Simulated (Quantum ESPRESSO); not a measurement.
# BaO (Fm-3m): phonons against volume, part 3 of 9

Wanted: mode Grüneisen parameters of BaO and a free-energy fit over volumes.

Quantum ESPRESSO 7.5; DFT PBE, scalar-relativistic, plane waves, GBRV ultrasoft pseudopotentials.

So far. Step 2 (Probe on a coarse mesh): The start is under 3.9 GPa at this level and looks like an insulator or semiconductor on this mesh. Step 3 (Relaxation): After the last step pw.x solved the final cell once more on a basis chosen for it, which moves the energy without moving the atoms.

The database entry behind the starting cell differs from later determinations by our own check (about 0.7 % short), so it need not match the best structure at ambient conditions.

## Step 4: Ground state at this cell

A tight ground state at this cell gives the energy of this member; its pressure is the stress at this cutoff, which can carry an offset from the finite basis.

File scf.in:

```
&control
   calculation = 'scf'
   prefix = 'x'
   outdir = './tmp'
   pseudo_dir = './pseudo'
   tprnfor = .true.
   tstress = .true.
/
&system
   ibrav = 0
   nat = 2
   ntyp = 2
   ecutwfc = 45.0
   ecutrho = 270.0
   occupations = 'fixed'
   nbnd = 10
/
&electrons
   conv_thr = 1.0d-12
   mixing_beta = 0.7
   electron_maxstep = 100
/
ATOMIC_SPECIES
 Ba    137.3270  Ba.upf
 O      15.9990  O.upf
CELL_PARAMETERS angstrom
     0.000000000    2.797066915    2.797066915
     2.797066915    0.000000000    2.797066915
     2.797066915    2.797066915    0.000000000
ATOMIC_POSITIONS crystal
 Ba     0.000000000   0.000000000   0.000000000
 O      0.500000000   0.500000000   0.500000000
K_POINTS automatic
 8 8 8 0 0 0
```

Run with:

```sh
$ OMP_NUM_THREADS=1 mpirun -n 8 pw.x -nk 8 -in scf.in > scf.out
```

Output:

```text
[banner, memory and clock lines left out]
Program PWSCF v.7.5

     Message from routine setup:
     using ibrav=0 with symmetry is DISCOURAGED, use correct ibrav instead

     G-vector sticks info

     bravais-lattice index     =            0
     lattice parameter (alat)  =       7.4751  a.u.
     unit-cell volume          =     295.3488 (a.u.)^3
     number of atoms/cell      =            2
     number of atomic types    =            2
     number of electrons       =        16.00
     number of Kohn-Sham states=           10
     kinetic-energy cutoff     =      45.0000  Ry
     charge density cutoff     =     270.0000  Ry
     scf convergence threshold =      1.0E-12
     mixing beta               =       0.7000
     number of iterations used =            8  plain     mixing
     Exchange-correlation= SLA  PW   PBE  PBE
                           (   1   4   3   4   0   0   0)

     celldm(1)=   7.475095  celldm(2)=   0.000000  celldm(3)=   0.000000
     celldm(4)=   0.000000  celldm(5)=   0.000000  celldm(6)=   0.000000

     crystal axes: (cart. coord. in units of alat)
               a(1) = (   0.000000   0.707107   0.707107 )
               a(2) = (   0.707107   0.000000   0.707107 )
               a(3) = (   0.707107   0.707107   0.000000 )

     reciprocal axes: (cart. coord. in units 2 pi/alat)
               b(1) = ( -0.707107  0.707107  0.707107 )
               b(2) = (  0.707107 -0.707107  0.707107 )
               b(3) = (  0.707107  0.707107 -0.707107 )

     PseudoPot. # 1 for Ba read from file:
     ./pseudo/Ba.upf
     Pseudo is Ultrasoft + core correction, Zval = 10.0
     Using radial grid of  907 points,  7 beta functions with:
                l(1) =   0
                l(2) =   0
                l(3) =   1
                l(4) =   1
                l(5) =   2
                l(6) =   2
                l(7) =   3
     Q(r) pseudized with  6 coefficients,  rinner =    1.700   1.700   1.700
                                                       1.700   1.700   1.700
                                                       1.700

     PseudoPot. # 2 for O  read from file:
     ./pseudo/O.upf
     Pseudo is Ultrasoft + core correction, Zval =  6.0
     Using radial grid of  737 points,  5 beta functions with:
                l(1) =   0
                l(2) =   0
                l(3) =   1
                l(4) =   1
                l(5) =   2
     Q(r) pseudized with  8 coefficients,  rinner =    0.900   0.900   0.900
                                                       0.900   0.900

     atomic species   valence    mass     pseudopotential
     Ba               10.00   137.32700     Ba( 1.00)
     O                 6.00    15.99900     O ( 1.00)

     48 Sym. Ops., with inversion, found

   Cartesian axes

     site n.     atom                  positions (alat units)
         1        Ba     tau(   1) = (   0.0000000   0.0000000   0.0000000  )
         2        O      tau(   2) = (   0.7071068   0.7071068   0.7071068  )

     number of k points=    29
                       cart. coord. in units 2pi/alat
        k(    1) = (   0.0000000   0.0000000   0.0000000), wk =   0.0039062
        k(    2) = (   0.0883883   0.0883883  -0.0883883), wk =   0.0312500
        k(    3) = (   0.1767767   0.1767767  -0.1767767), wk =   0.0312500
        k(    4) = (   0.2651650   0.2651650  -0.2651650), wk =   0.0312500
        k(    5) = (  -0.3535534  -0.3535534   0.3535534), wk =   0.0156250
        k(    6) = (   0.1767767   0.0000000   0.0000000), wk =   0.0234375
        k(    7) = (   0.2651650   0.0883883  -0.0883883), wk =   0.0937500
        k(    8) = (   0.3535534   0.1767767  -0.1767767), wk =   0.0937500
        k(    9) = (  -0.2651650  -0.4419417   0.4419417), wk =   0.0937500
        k(   10) = (  -0.1767767  -0.3535534   0.3535534), wk =   0.0937500
        k(   11) = (  -0.0883883  -0.2651650   0.2651650), wk =   0.0937500
        k(   12) = (   0.0000000  -0.1767767   0.1767767), wk =   0.0468750
        k(   13) = (   0.3535534   0.0000000   0.0000000), wk =   0.0234375
        k(   14) = (   0.4419417   0.0883883  -0.0883883), wk =   0.0937500
        k(   15) = (  -0.1767767  -0.5303301   0.5303301), wk =   0.0937500
        k(   16) = (  -0.0883883  -0.4419417   0.4419417), wk =   0.0937500
[...]
k(   22) = (   0.3535534   0.1767767   0.0000000), wk =   0.0937500
        k(   23) = (  -0.2651650  -0.4419417   0.6187184), wk =   0.1875000
        k(   24) = (  -0.1767767  -0.3535534   0.5303301), wk =   0.0937500
        k(   25) = (  -0.1767767  -0.5303301   0.7071068), wk =   0.0937500
        k(   26) = (  -0.0883883  -0.4419417   0.6187184), wk =   0.1875000
        k(   27) = (   0.0000000  -0.3535534   0.5303301), wk =   0.0937500
        k(   28) = (  -0.7071068   0.1767767  -0.0000000), wk =   0.0468750
        k(   29) = (  -0.7071068   0.3535534   0.0000000), wk =   0.0234375

     Dense  grid:    22219 G-vectors     FFT dimensions: (  40,  40,  40)

     Smooth grid:    12039 G-vectors     FFT dimensions: (  32,  32,  32)

     Check: negative core charge=   -0.000002

     Initial potential from superposition of free atoms

     starting charge      15.9850, renormalised to      16.0000

     negative rho (up, down):  9.367E-02 0.000E+00
     Starting wfcs are   17 randomized atomic wfcs

     per-process dynamical memory:    27.3 Mb

     Self-consistent Calculation

     iteration #  1     ecut=    45.00 Ry     beta= 0.70
     Davidson diagonalization with overlap
     ethr =  1.00E-02,  avg # of iterations =  2.0

     negative rho (up, down):  8.949E-02 0.000E+00

     total energy              =    -102.39654037 Ry
     estimated scf accuracy    <       0.74665985 Ry

     iteration #  2     ecut=    45.00 Ry     beta= 0.70
     Davidson diagonalization with overlap
     ethr =  4.67E-03,  avg # of iterations =  4.0

     negative rho (up, down):  8.579E-02 0.000E+00

     total energy              =    -102.05624485 Ry
     estimated scf accuracy    <       4.24733073 Ry

     iteration #  3     ecut=    45.00 Ry     beta= 0.70
     Davidson diagonalization with overlap
     ethr =  4.67E-03,  avg # of iterations =  3.0

     negative rho (up, down):  8.573E-02 0.000E+00

     total energy              =    -102.80746749 Ry
     estimated scf accuracy    <       0.04439280 Ry

     iteration #  4     ecut=    45.00 Ry     beta= 0.70
     Davidson diagonalization with overlap
     ethr =  2.77E-04,  avg # of iterations =  1.6

     negative rho (up, down):  8.509E-02 0.000E+00

     total energy              =    -102.78902378 Ry
[...]
estimated scf accuracy    <       0.00000382 Ry

     iteration #  9     ecut=    45.00 Ry     beta= 0.70
     Davidson diagonalization with overlap
     ethr =  2.39E-08,  avg # of iterations =  3.9

     negative rho (up, down):  8.618E-02 0.000E+00

     total energy              =    -102.80049891 Ry
     estimated scf accuracy    <       0.00000931 Ry

     iteration # 10     ecut=    45.00 Ry     beta= 0.70
     Davidson diagonalization with overlap
     ethr =  2.39E-08,  avg # of iterations =  3.8

     negative rho (up, down):  8.618E-02 0.000E+00

     total energy              =    -102.80050117 Ry
     estimated scf accuracy    <       0.00000342 Ry

     iteration # 11     ecut=    45.00 Ry     beta= 0.70
     Davidson diagonalization with overlap
     ethr =  2.14E-08,  avg # of iterations =  2.0

     negative rho (up, down):  8.617E-02 0.000E+00

     total energy              =    -102.80050177 Ry
     estimated scf accuracy    <          1.0E-08 Ry

     iteration # 12     ecut=    45.00 Ry     beta= 0.70
     Davidson diagonalization with overlap
     ethr =  6.24E-11,  avg # of iterations =  4.0

     negative rho (up, down):  8.617E-02 0.000E+00

     total energy              =    -102.80050178 Ry
     estimated scf accuracy    <       0.00000005 Ry

     iteration # 13     ecut=    45.00 Ry     beta= 0.70
     Davidson diagonalization with overlap
     ethr =  6.24E-11,  avg # of iterations =  3.2

     negative rho (up, down):  8.617E-02 0.000E+00

     total energy              =    -102.80050179 Ry
     estimated scf accuracy    <          4.8E-10 Ry

     iteration # 14     ecut=    45.00 Ry     beta= 0.70
     Davidson diagonalization with overlap
     ethr =  2.99E-12,  avg # of iterations =  2.2

     negative rho (up, down):  8.617E-02 0.000E+00

     total energy              =    -102.80050178 Ry
     estimated scf accuracy    <          1.7E-09 Ry

     iteration # 15     ecut=    45.00 Ry     beta= 0.70
     Davidson diagonalization with overlap
     ethr =  2.99E-12,  avg # of iterations =  2.2

     negative rho (up, down):  8.617E-02 0.000E+00

     total energy              =    -102.80050179 Ry
     estimated scf accuracy    <          1.8E-10 Ry

     iteration # 16     ecut=    45.00 Ry     beta= 0.70
     Davidson diagonalization with overlap
     ethr =  1.14E-12,  avg # of iterations =  2.1

     negative rho (up, down):  8.617E-02 0.000E+00

     End of self-consistent calculation

          k = 0.0000 0.0000 0.0000 (  1459 PWs)   bands (ev):

   -17.5430  -6.6058  -2.1157  -2.1157  -2.1157   7.9449   7.9449   7.9449
    11.7544  13.0438

          k = 0.0884 0.0884-0.0884 (  1480 PWs)   bands (ev):

   -17.5111  -6.7013  -2.1511  -2.1328  -2.1328   7.6357   7.7713   7.7713
    12.3727  12.8542

          k = 0.1768 0.1768-0.1768 (  1495 PWs)   bands (ev):

   -17.4323  -6.9326  -2.2305  -2.1731  -2.1731   7.0568   7.3958   7.3958
    12.6992  13.9045

          k = 0.2652 0.2652-0.2652 (  1504 PWs)   bands (ev):

   -17.3510  -7.1649  -2.3025  -2.2123  -2.2123   6.5912   7.0663   7.0663
    12.9859  14.9009

          k =-0.3536-0.3536 0.3536 (  1502 PWs)   bands (ev):

   -17.3165  -7.2613  -2.3303  -2.2282  -2.2282   6.4176   6.9402   6.9402
    13.2157  15.4066

          k = 0.1768 0.0000 0.0000 (  1483 PWs)   bands (ev):

   -17.5007  -6.7167  -2.1978  -2.1978  -2.0886   7.3313   7.9270   7.9270
    12.3638  12.4220

          k = 0.2652 0.0884-0.0884 (  1499 PWs)   bands (ev):

   -17.4382  -6.8659  -2.2852  -2.2714  -2.1626   7.0008   7.6886   7.7621
    12.1008  13.2889

          k = 0.3536 0.1768-0.1768 (  1497 PWs)   bands (ev):

   -17.3581  -7.0646  -2.3645  -2.3110  -2.2996   6.8300   7.2599   7.4169
    12.4172  14.1906

          k =-0.2652-0.4419 0.4419 (  1505 PWs)   bands (ev):

   -17.3078  -7.1933  -2.4663  -2.3454  -2.2946   6.6960   7.1138   7.1199
    13.0488  14.3920

          k =-0.1768-0.3536 0.3536 (  1500 PWs)   bands (ev):

   -17.3190  -7.1737  -2.5142  -2.2990  -2.2316   6.6321   6.9958   7.3560
    13.0909  14.4330

          k =-0.0884-0.2652 0.2652 (  1509 PWs)   bands (ev):

   -17.3845  -7.0200  -2.4447  -2.2206  -2.1574   6.8122   7.1121   7.7015
    12.6514  14.0278

          k = 0.0000-0.1768 0.1768 (  1498 PWs)   bands (ev):

   -17.4638  -6.8255  -2.2888  -2.1562  -2.1158   7.2032   7.4208   7.8980
    12.5611  13.0434

          k = 0.3536 0.0000 0.0000 (  1491 PWs)   bands (ev):

   -17.3988  -6.8636  -2.3902  -2.3902  -2.3699   7.0280   7.9570   7.9570
    11.3543  13.4098

          k = 0.4419 0.0884-0.0884 (  1509 PWs)   bands (ev):

   -17.3361  -6.9299  -2.6700  -2.4723  -2.4615   7.2470   7.7660   7.8422
    11.2897  14.1306

          k =-0.1768-0.5303 0.5303 (  1504 PWs)   bands (ev):

   -17.2865  -7.0213  -2.8989  -2.4839  -2.4477   7.3078   7.5318   7.5850
    11.9377  14.5128

          k =-0.0884-0.4419 0.4419 (  1509 PWs)   bands (ev):

   -17.2804  -7.0813  -2.9371  -2.4168  -2.3556   6.9453   7.2205   7.8485
[...]
k = 0.0000-0.3536 0.3536 (  1506 PWs)   bands (ev):

[...]
k = 0.5303-0.0000 0.0000 (  1512 PWs)   bands (ev):

[...]
k =-0.0884-0.6187 0.6187 (  1514 PWs)   bands (ev):

[...]
k = 0.0000-0.5303 0.5303 (  1514 PWs)   bands (ev):

[...]
k =-0.7071 0.0000 0.0000 (  1524 PWs)   bands (ev):

[...]
k = 0.3536 0.1768 0.0000 (  1510 PWs)   bands (ev):

   -17.3755  -6.9646  -2.5007  -2.3449  -2.2474   6.9410   7.3711   7.9135
    11.9375  13.8705

          k =-0.2652-0.4419 0.6187 (  1507 PWs)   bands (ev):

   -17.3112  -7.0655  -2.6693  -2.5548  -2.2305   6.9470   7.2060   7.7713
    12.4001  14.1687

          k =-0.1768-0.3536 0.5303 (  1514 PWs)   bands (ev):

   -17.2842  -7.1080  -2.6920  -2.6851  -2.2238   6.8599   7.4270   7.4962
    13.0979  13.6158

          k =-0.1768-0.5303 0.7071 (  1502 PWs)   bands (ev):

   -17.2888  -6.9282  -2.9830  -2.7024  -2.3707   7.4696   7.6539   8.0107
    11.3367  14.5117

          k =-0.0884-0.4419 0.6187 (  1510 PWs)   bands (ev):

   -17.2617  -6.9620  -3.1157  -2.8216  -2.2679   7.1487   7.8772   7.9624
    12.0782  13.9639

          k = 0.0000-0.3536 0.5303 (  1511 PWs)   bands (ev):

   -17.2711  -7.0199  -2.9922  -2.7599  -2.2100   6.9628   7.5362   8.0295
    12.9593  13.2438

          k =-0.7071 0.1768-0.0000 (  1514 PWs)   bands (ev):

   -17.2536  -6.8461  -3.3651  -2.7832  -2.4199   7.5619   8.0690   8.2137
    11.1204  14.6807

          k =-0.7071 0.3536 0.0000 (  1540 PWs)   bands (ev):

   -17.2514  -6.9325  -3.0865  -3.0865  -2.1879   7.0561   8.0921   8.0921
    12.8400  12.8400

     highest occupied, lowest unoccupied level (ev):     8.2807   10.4166

!    total energy              =    -102.80050179 Ry
     estimated scf accuracy    <          4.0E-13 Ry

     The total energy is the sum of the following terms:
     one-electron contribution =     -11.22957335 Ry
     hartree contribution      =      14.92960679 Ry
     xc contribution           =     -35.14664121 Ry
     ewald contribution        =     -71.35389401 Ry

     convergence has been achieved in  16 iterations

     negative rho (up, down):  8.617E-02 0.000E+00

     Forces acting on atoms (cartesian axes, Ry/au):

     atom    1 type  1   force =    -0.00000000   -0.00000000    0.00000000
     atom    2 type  2   force =     0.00000000    0.00000000   -0.00000000

     Total force =     0.000000     Total SCF correction =     0.000000

     Computing stress (Cartesian axis) and pressure

     negative rho (up, down):  8.617E-02 0.000E+00
          total   stress  (Ry/bohr**3)                   (kbar)     P=       -0.10
  -0.00000069  -0.00000000  -0.00000000           -0.10       -0.00       -0.00
  -0.00000000  -0.00000069  -0.00000000           -0.00       -0.10       -0.00
  -0.00000000  -0.00000000  -0.00000069           -0.00       -0.00       -0.10

     XML data file, charge density, pseudopotentials, collected wavefunctions
```

Elapsed: 3.5 s, on 8 MPI ranks of Arm Neoverse V1, shared host; 28 s of CPU time.

On a basis chosen for the relaxed cell the pressure is -0.01 GPa, small enough for phonons.

(Part 3 of 9 ends here.)

[Logs are printed without paths, hosts, clocks, repeated set-up lines and the standing remarks that a program may print on its own settings, such as how far it seeks lower states.]

[Hosts, paths, dates, database ids (printed as entryN), source tags and the programs' standing remarks are cut or masked in the printed files.]

[A step with changed settings may run another functional than the one named; its input shows which.]

[Of the runs on displaced cells, only some may be shown.]
